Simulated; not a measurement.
**How fast states decay through KI**

How good a tunnel barrier is KI, and along which direction does it leak most?

Program: an electronic-structure code. Level of theory: PBE DFT, plane waves, PAW files, in the first sound run; inputs show where later runs differ. Results are calculated unless marked as measured.

## Step 1: The starting structure

Symmetry: Pm-3m, No. 221, cubic system. Conventional cell: a = 4.291 Å, b = 4.291 Å, c = 4.291 Å, α = 90.00°, β = 90.00°, γ = 90.00°. K has 8 I at 3.72 Å nearest. Nearest to I lie 8 K at 3.72 Å. Farther neighbours and most contacts between anions are not listed.

## Step 2: Band edges

The energy window and the wavevectors of the next steps follow from the band edges, so these are searched first, off the mesh as well.

Contents of input.yaml:

```yaml
crystal:
  lattice:
    - [4.29119666, 0.0, 0.0]
    - [0.0, 4.29119666, 0.0]
    - [0.0, 0.0, 4.29119666]
  atoms:
    - { symbol: K, position: [0.0, 0.0, 0.0] }
    - { symbol: I, position: [0.5, 0.5, 0.5] }
kpoints:
  mp_grid: { grid: [5, 5, 5] }
  band_path: { path: [VBM, CBM], npoints: 30 }
scf:
  occupations: { method: fixed }
hamiltonian:
  xc: pbe
output:
  eigenvalues: true
```

On the command line:

```bash
$ dft run input.yaml --threads 2 --pin off --max-ram 4096MiB --backend cpu --events-out ev --progress --plain --runs-dir out
```

Numbers of over 12 decimals in the logs are rounded to 6 here.

What it wrote:

```text
Engine: dft, aarch64-unknown-linux-gnu
Pseudopotentials: kind: paw
Pseudopotential: K, paw, valence charge 9, recommended cutoff 420 eV (normal), K.paw
Pseudopotential: I, paw, valence charge 17, recommended cutoff 420 eV (normal), I.paw
Functional definition: PBE
  parameter kappa = 0.804
  parameter beta = 0.066725
  exchange = pbe_x(kappa = kappa, mu = beta*pi^2/3)
  correlation = pbe_c(beta = beta)
Crystal: 2 atoms, lattice volume = 79.020 Å³
Basis set: ecut = 420 eV, 1551 PW (Γ)
Bands: 17, of which v1, the nominal top of the filled ones, is band 13 counted from 1 (12 counted from 0)
Symmetry: 48 space group operations
Space group: Pm-3m (ITA 221), of the structure as read, at distance tolerance 4.3e-5 Å
k-points: 10 of 125
Non-local potential: K, projectors of the file, l = 0: 3, l = 1: 2, l = 2: 2
Non-local potential: I, projectors of the file, l = 0: 2, l = 1: 2, l = 2: 2, l = 3: 2
PAW form: soft (Blöchl's): semilocal exchange-correlation on the pseudo side does not see the compensation charge
PAW one-centre angular grid: K, 110 points (default); XC on 64 Gauss nodes
PAW one-centre angular grid: I, 590 points (default); XC on 64 Gauss nodes
Initial density: superposition of atomic densities (neutral atoms: chi_scale 0, normalization atom), corrected by the library's trained network
Initial wavefunctions: pseudopotential atomic-orbital guess
Functional: x = pbe(κ = 0.804, μ = 0.219515), c = pbe(β = 0.066725)
SCF iter   1: F=—  HF=-9053.552930 eV  |F-HF|=—  |Δ(HF+E_count)|=         —  Δρ=4.63e-4  dr2=2.10e-4  ethr=1.77e-3  ⟨swp⟩=5.5  Hψ=783  notcnv=0  defer=15
preconditioner: auto → Resta (q_TF=auto, 2.267 Å⁻¹)  ε∞=2.3  [insulator: Δε(μ)=3.384 eV  Ē_g=13.713 eV  n_scr=18 (ndim 8)  ℏωp=15.6 eV  f_vac=0.059  ε∞_Penn≈2.3]
SCF iter   2: F=—  HF=-9053.552438 eV  |F-HF|=—  |Δ(HF+E_count)|=   4.91e-4  Δρ=3.10e-4  dr2=1.63e-4  ethr=8.07e-7  ⟨swp⟩=3.2  Hψ=466  notcnv=0  defer=17
SCF iter   3: F=—  HF=-9053.552501 eV  |F-HF|=—  |Δ(HF+E_count)|=   6.22e-5  Δρ=1.11e-4  dr2=9.87e-6  ethr=6.25e-7  ⟨swp⟩=2.8  Hψ=319  notcnv=0  defer=17
SCF iter   4: F=—  HF=-9053.552526 eV  |F-HF|=—  |Δ(HF+E_count)|=   2.57e-5  Δρ=5.27e-5  dr2=2.81e-6  ethr=3.80e-8  ⟨swp⟩=2.2  Hψ=271  notcnv=0  defer=17
iter 5 did not close the SCF: its close was put off for the readings that it lacked (scf_convergence_deferred on its scf_iter line)
SCF iter   5: F=-9053.552526 eV  HF=-9053.552526 eV  |F-HF|=1.21e-7  |Δ(HF+E_count)|=   4.70e-7  Δρ=8.94e-6  dr2=8.77e-8  ethr=1.08e-8  ⟨swp⟩=2.0  Hψ=300  notcnv=0  defer=17
SCF iter   6: F=-9053.552526 eV  HF=-9053.552526 eV  |F-HF|=1.79e-8  |Δ(HF+E_count)|=   3.68e-8  Δρ=2.94e-6  dr2=1.04e-8  ethr=3.37e-10  ⟨swp⟩=5.8  Hψ=956  notcnv=0
SCF 1 converged in 6 iterations: F = -9053.552526 eV  dr2 = 1.04e-8
  greatest PAW one-centre occupation: 0.999 electrons in one spin orbital (limit 2), on the I atom at site 1 (counted from 0), in its partial waves of l = 2
NSCF: frozen V_eff on 20 k-points
NSCF: frozen V_eff on 20 k-points
[...]
SCF converged after 6 iterations
Free energy (F): -9053.552526 eV
Harris-Foulkes:  -9053.552526 eV  (|F-HF|=1.79e-8)
Internal energy: -9053.552526 eV  (E = F + TS)
E sigma→0 (E₀):  -9053.552526 eV
Fermi energy:    3.819656 eV
--- Per-component energies (eV) ---
  E_band       = -495.929188
  E_kinetic    = 442.981398
  E_local      = -2646.303176  (includes V_loc(G=0)·N_el)
  E_nonlocal   = -77.589814
  E_hartree    = 1262.821314
  E_xc         = -263.550736
  E_vxc        = -293.913513  (∫ρ·V_xc dr)
  E_paw        = -5598.821569  (= ΣΔE_a)
  E_vpaw       = -446.740497  (= ΣTr[D̂ρ^β])
  E_aug_tail   = -0.000018  (compensation charges beyond the density's cutoff)
  E_ewald      = -2173.089925
  E_smearing   = -0.000000  (= −TS)
  E_closure    = -0.000000  (closes the sum)
  Σ components = -9053.552526   (vs F -9053.552526, Δ=0.00e0)
--- Band table (eV; the first three rows and the last of 10) ---
  k-point 0: bands = [... 9 lower, -7.2821, 3.5162, 3.5162, 3.5162, 7.2096, 8.6487, 8.6487, 12.2456]
  k-point 1: bands = [... 9 lower, -7.1772, 2.6731, 3.5417, 3.5417, 7.9675, 8.9331, 9.5699, 12.1398]
  k-point 2: bands = [... 9 lower, -7.0088, 1.7261, 3.5832, 3.5832, 9.0919, 9.7295, 10.8541, 11.4001]
  k-point 9: bands = [... 9 lower, -6.8111, 2.3175, 2.3175, 2.3427, 9.2212, 9.6107, 9.6107, 12.2037]
```

The job ended after 5.4 s (2 threads of Arm Neoverse N1, shared host; peak memory 0.27 GiB; 7.9 s of CPU time).

Numbers from this step:

| Item | Value |
| --- | --- |
| free energy | -9053.5525 eV |
| Fermi energy | 3.820 eV |
| gap on the k-mesh | 3.390 eV |
| gap on path | 3.333 eV, by band count; negative where bands overlap |
| direct gap on path | 3.693 eV |
| edge places on path | 0, 1.035 1/A along the path |

Electronic bands along the path, in eV, zero at the Fermi level (highest filled level under fixed occupations); # counts the bands kept:

```
  point     #1     #2     #3    #4    #5    #6    #7
    VBM  -1.65  -1.65   0.06  3.98  5.76  6.86  6.86
halfway  -1.38  -1.10  -0.18  5.10  5.56  6.76  7.51
    CBM  -0.30  -0.30  -0.30  3.39  4.83  4.83  8.43
```

The electronic bands as a text plot (rows in eV, shown from -1.7 to 6.9 only; labels by their first letter):

```
    6.7 |*                          ****
    6.3 |                               ****
    6.0 |                                   ***
    5.6 |************************************  ****
    5.3 |                     ********       ************
    4.9 |                  ***        ******         ************
    4.6 |            ******                 ***
    4.2 |     *******                          ****
    3.8 |*****                                     ******
    3.5 |                                                ********
    3.1 |
    2.8 |
    2.4 |
    2.1 |
    1.7 |
    1.4 |
    1.0 |
    0.7 |
    0.3 |
   -0.1 |***********************************
   -0.4 |                                   *********************
   -0.8 |                                 *************
   -1.1 |                     *****************
   -1.5 |*******************************
         V                                                      C
```

The searched edges give 3.33 eV, under the 3.39 eV of the mesh, which misses an edge.

## Step 3: Decaying states in the gap, plane (110), k-mesh 7×7×7

This step: PBE DFT, plane waves, PAW files; complex bands by layer matching along the plane's normal.

The same crystal is laid in a cell whose first two vectors span the (110) plane (indices of the standard conventional cell, whose axes can be ordered otherwise than in the bulk input). At fixed energy and wavevector in the plane the solver finds all kz, real and complex. A few wavevectors are listed, (0, 0), (-0.5, -0.5) and (0.5, 0) in units of the plane's reciprocal vectors; the slowest state needn't be among them.

Contents of input.yaml:

```yaml
crystal:
  lattice:
    - [4.29119666, 0.0, 0.0]
    - [0.0, 6.0686685154, 0.0]
    - [0.0, 3.0343342577, 3.0343342577]
  atoms:
    - { symbol: K, position: [0.0, 0.0, 0.0] }
    - { symbol: I, position: [0.5, 0.5, 0.0] }
kpoints:
  mp_grid: { grid: [7, 7, 7] }
scf:
  occupations: { method: fixed }
hamiltonian:
  xc: pbe
output:
  eigenvalues: true
  transmission:
    leads: [[0, 0]]
    kpoints: [[0.0, 0.0], [-0.5, -0.5], [0.5, 0.0]]
    e_range: [-1.0, 4.33]
    de: 0.13
```

What it wrote:

```text
[...]
Crystal: 2 atoms, lattice volume = 79.020 Å³
Basis set: ecut = 420 eV, 1551 PW (Γ)
Bands: 17, of which v1, the nominal top of the filled ones, is band 13 counted from 1 (12 counted from 0)
Symmetry: 48 space group operations
[...]
k-points: 20 of 343
[...]
SCF iter   1: F=—  HF=-9053.554537 eV  |F-HF|=—  |Δ(HF+E_count)|=         —  Δρ=4.78e-4  dr2=2.19e-4  ethr=1.77e-3  ⟨swp⟩=5.3  Hψ=1567  notcnv=0  defer=35
[...]
SCF iter   6: F=-9053.554144 eV  HF=-9053.554144 eV  |F-HF|=1.31e-7  |Δ(HF+E_count)|=   1.74e-7  Δρ=8.31e-6  dr2=8.43e-8  ethr=3.85e-10  ⟨swp⟩=7.5  Hψ=1683  notcnv=0
SCF 1 converged in 6 iterations: F = -9053.554144 eV  dr2 = 8.43e-8
[...]
transmission: 4 of 12 steps passed
transmission: 8 of 12 steps passed
transmission: 12 of 12 steps passed
SCF converged after 6 iterations
Free energy (F): -9053.554144 eV
[...]
Internal energy: -9053.554144 eV  (E = F + TS)
E sigma→0 (E₀):  -9053.554144 eV
Fermi energy:    3.844461 eV
[...]
--- Band table (eV; the first three rows and the last of 20) ---
  k-point 0: bands = [... 9 lower, -7.2844, 3.5145, 3.5145, 3.5145, 7.2088, 8.6482, 8.6482, 12.2461]
  k-point 1: bands = [... 9 lower, -7.1795, 2.9537, 3.1676, 3.5487, 8.0636, 9.0938, 9.3957, 11.8506]
  k-point 2: bands = [... 9 lower, -7.0124, 2.3215, 2.5792, 3.6776, 8.9746, 9.3608, 10.9965, 11.1666]
  k-point 19: bands = [... 9 lower, -6.7911, 2.2689, 2.2689, 2.2872, 9.3167, 9.5625, 9.5625, 12.4368]
--- Transmission ---
  basis      : 235 plane waves across, 4 finite elements along
  points     : 3, as listed
  energies   : 42 from -1.000000 to 4.330000 eV about the Fermi level, 0.130000 eV apart; the leads are filled to 1.682189 eV, and channels, transmission and decay are at 1.730000 eV
  crystal 0  : K1I1, at the sites [0, 0], period 3.0343 Å: whole cells are its period
    offset         : up to 0.0000 Å between an atom of the period and one for which it stands
    channels       : 0.000000e0 a spin
    conductance    : none, the energies end too early or step too widely for 300 K: set another output.transmission.e_range or a lower de, or, where they end at an eighth of basis.ecutwfc, a higher one
    slowest decay  : 0.2694 /Å at (0.0000, 0.0000)
```

Run time: 51 s. Hardware: 2 threads; peak memory 0.53 GiB.

Numbers from this step:

| Property | Result |
| --- | --- |
| free energy | -9053.5541 eV |
| Fermi energy | 3.844 eV |
| gap on the k-mesh | 3.364 eV |
| level to which the leads are filled | 1.682 eV from the Fermi level |
| decay constant at the filling level, zone centre | 0.2694 Å⁻¹ |
| decay constant at the filling level, slowest listed point | 0.2694 Å⁻¹ |

K parallel (0, 0); values up to 1.5 1/Å, a degenerate pair printed once or twice; energies at which all values exceed this have no row. The Im kz of the slowest decaying states by energy, zero at the highest filled level on the SCF mesh:

| energy (eV) | decay 1 (Å⁻¹) | decay 2 (Å⁻¹) | decay 3 (Å⁻¹) | decay 4 (Å⁻¹) |
| --- | --- | --- | --- | --- |
| -1.00 | 0.455 | 0.741 | 1.06 | 1.20 |
| -0.61 | 0.480 | 0.607 | 1.02 | 1.17 |
| -0.22 | 0.107 | 0.148 | 0.490 | 0.644 |
| 0.04 | 0.0812 | 0.184 | 0.255 | 0.491 |
| 0.17 | 0.206 | 0.284 | 0.288 | 0.490 |
| 0.56 | 0.249 | 0.353 | 0.461 | 0.484 |
| 0.95 | 0.269 | 0.389 | 0.471 | 0.532 |
| 1.34 | 0.275 | 0.407 | 0.454 | 0.567 |
| 1.60 | 0.272 | 0.413 | 0.439 | 0.581 |
| 1.99 | 0.260 | 0.412 | 0.413 | 0.591 |
| 2.38 | 0.235 | 0.379 | 0.405 | 0.592 |
| 2.77 | 0.194 | 0.337 | 0.388 | 0.585 |
| 3.16 | 0.121 | 0.283 | 0.364 | 0.567 |
| 3.55 | 0.207 | 0.329 | 0.493 | 0.557 |
| 3.94 | 0.0391 | 0.282 | 0.406 | 0.535 |
| 4.33 | 0.216 | 0.298 | 0.508 | 0.618 |

K parallel (-0.5, -0.5); values up to 1.5 1/Å, a degenerate pair printed once or twice; energies at which all values exceed this have no row. Im kz of the slowest decaying states against energy, zero at the highest filled level on the SCF mesh:

```
energy (eV)  decay 1 (Å⁻¹)  decay 2 (Å⁻¹)  decay 3 (Å⁻¹)  decay 4 (Å⁻¹)
      -1.00         0.0176          0.450           1.29           1.30
      -0.74          0.481           1.28           1.28              -
      -0.48          0.501           1.27           1.28              -
      -0.22          0.513           1.25           1.27              -
       0.04         0.0398          0.519           1.23           1.26
       0.30          0.200          0.520           1.20           1.26
       0.56          0.267          0.518           1.18           1.25
       0.82          0.312          0.513           1.16           1.24
       1.08          0.343          0.504           1.14           1.23
       1.34          0.367          0.493           1.12           1.22
       1.60          0.384          0.479           1.09           1.21
       1.99          0.400          0.452           1.06           1.20
       2.25          0.406          0.429           1.03           1.19
       2.51          0.403          0.409           1.00           1.18
       2.77          0.372          0.409          0.978           1.17
       3.03          0.335          0.405          0.950           1.15
       3.29          0.290          0.398          0.922           1.14
       3.55          0.230          0.389          0.892           1.12
       3.81          0.140          0.376          0.862           1.08
       4.07          0.360          0.830           1.04           1.10
       4.33          0.340          0.797          0.995           1.09
```

K parallel (0.5, 0); values up to 1.5 1/Å, a degenerate pair printed once or twice; energies at which all values exceed this have no row. The Im kz of the slowest decaying states by energy, zero at the highest filled level on the SCF mesh:

```
energy (eV)  decay 1 (Å⁻¹)  decay 2 (Å⁻¹)  decay 3 (Å⁻¹)  decay 4 (Å⁻¹)
      -1.00          0.485           1.25           1.38              -
      -0.74          0.514           1.23           1.37              -
      -0.61          0.525           1.22           1.36              -
      -0.35          0.540           1.21           1.34              -
      -0.09          0.190          0.216          0.550           1.19
       0.04          0.248          0.282          0.553           1.18
       0.30          0.324          0.369          0.557           1.17
       0.43          0.351          0.400          0.557           1.16
       0.69          0.395          0.448          0.557           1.15
       0.95          0.427          0.481          0.553           1.14
       1.08          0.439          0.493          0.551           1.14
       1.34          0.461          0.511          0.544           1.13
       1.60          0.476          0.522          0.536           1.12
       1.73          0.483          0.525          0.531           1.12
       1.99          0.492          0.520          0.527           1.12
       2.25          0.499          0.506          0.525           1.10
       2.38          0.499          0.501          0.522           1.08
       2.64          0.483          0.504          0.514           1.05
       2.90          0.464          0.502          0.504           1.02
       3.03          0.454          0.495          0.503          0.969
       3.29          0.432          0.478          0.500          0.874
       3.42          0.420          0.469          0.497          0.834
       3.68          0.393          0.447          0.491          0.762
       3.94          0.363          0.421          0.483          0.696
       4.07          0.346          0.407          0.478          0.664
       4.33          0.307          0.375          0.467          0.599
```

At the listed wavevectors the last open channel is at -0.09 eV and the next at +3.42 eV on the grid. At +1.73 eV, the grid energy nearest the filling level (the middle of the gap on the SCF mesh), the slowest state at the listed wavevectors decays with κ = 0.269 Å⁻¹, its amplitude falling by e over 3.7 Å. Through 1 nm of this crystal that state's transmission falls by exp(−2 × 0.269 Å⁻¹ × 10 Å) = 0.0046.

## Step 4: Decay over the two-dimensional zone

The listed points could miss the slowest state, so one energy near mid-gap is solved on a mesh of 10×10.

input.yaml, the sections that differ from step 3:

```yaml
output:
  eigenvalues: true
  transmission: { leads: [[0, 0]], kmesh: [10, 10], e_range: [1.67, 1.68], de: 0.05 }
# crystal, kpoints, scf, hamiltonian: as in step 3
```

What it wrote:

```text
[...]
Crystal: 2 atoms, lattice volume = 79.020 Å³
Basis set: ecut = 420 eV, 1551 PW (Γ)
Bands: 17, of which v1, the nominal top of the filled ones, is band 13 counted from 1 (12 counted from 0)
Symmetry: 48 space group operations
[...]
k-points: 20 of 343
[...]
SCF iter   1: F=—  HF=-9053.554537 eV  |F-HF|=—  |Δ(HF+E_count)|=         —  Δρ=4.78e-4  dr2=2.19e-4  ethr=1.77e-3  ⟨swp⟩=5.3  Hψ=1567  notcnv=0  defer=35
[...]
SCF iter   6: F=-9053.554144 eV  HF=-9053.554144 eV  |F-HF|=1.31e-7  |Δ(HF+E_count)|=   1.74e-7  Δρ=8.31e-6  dr2=8.43e-8  ethr=3.85e-10  ⟨swp⟩=7.5  Hψ=1683  notcnv=0
SCF 1 converged in 6 iterations: F = -9053.554144 eV  dr2 = 8.43e-8
[...]
transmission: 16 of 144 steps passed
transmission: 32 of 144 steps passed
[...]
transmission: 144 of 144 steps passed
SCF converged after 6 iterations
Free energy (F): -9053.554144 eV
[...]
Internal energy: -9053.554144 eV  (E = F + TS)
E sigma→0 (E₀):  -9053.554144 eV
Fermi energy:    3.844461 eV
[...]
--- Band table (eV; the first three rows and the last of 20) ---
  k-point 0: bands = [... 9 lower, -7.2844, 3.5145, 3.5145, 3.5145, 7.2088, 8.6482, 8.6482, 12.2461]
  k-point 1: bands = [... 9 lower, -7.1795, 2.9537, 3.1676, 3.5487, 8.0636, 9.0938, 9.3957, 11.8506]
  k-point 2: bands = [... 9 lower, -7.0124, 2.3215, 2.5792, 3.6776, 8.9746, 9.3608, 10.9965, 11.1666]
  k-point 19: bands = [... 9 lower, -6.7911, 2.2689, 2.2689, 2.2872, 9.3167, 9.5625, 9.5625, 12.4368]
--- Transmission ---
  basis      : 235 plane waves across, 4 finite elements along
  points     : 36, standing for a mesh of 10 x 10
  energies   : 1 from 1.670000 to 1.670000 eV about the Fermi level; the leads are filled to 1.682189 eV, and channels, transmission and decay are at 1.670000 eV
  crystal 0  : K1I1, at the sites [0, 0], period 3.0343 Å: whole cells are its period
[...]
channels       : 0.000000e0 a spin
    conductance    : none, crystal 0 has no channel at the energies, or these end too early or step too widely for 300 K: set another output.transmission.e_range or a lower de, or, where they end at an eighth of basis.ecutwfc, a higher one
    slowest decay  : 0.2710 /Å at (0.0000, 0.0000)
```

Wall time 68 s (2 threads); peak memory 0.52 GiB.

This step gave:

| Property | Result |
| --- | --- |
| least decay constant on the mesh | 0.271 Å⁻¹ |

Slowest decay constant (1/Å; 0 where a channel is open) over k1 and k2. At 1.6700 eV from the Fermi level.

Ten even steps from '_' (0.271) to '@' (0.596):
```
--====++******++====
====================
++++====------====++
****==--::::::--==**
****==::______::==**
****==--::::::--==**
++++====------====++
====================
--====++******++====
--==**%%@@@@@@%%**==
```
Columns: k1 (b1) from -0.5 to 0.4; rows upwards: k2 (b2) from -0.5 to 0.4.

The least value on the mesh is 0.271 Å⁻¹ at +1.67 eV. At that energy the listed points give about 0.271 Å⁻¹ by interpolation, so the mesh holds no clearly slower state.

(Continued in part 2 of 3.)

[Logs are printed without paths, hosts, clocks, repeated set-up lines and the standing remarks that a program may print on its own settings, such as how far it seeks lower states.]

[Hosts, paths, dates, database ids (printed as entryN), source tags and the programs' standing remarks are cut or masked in the printed files.]
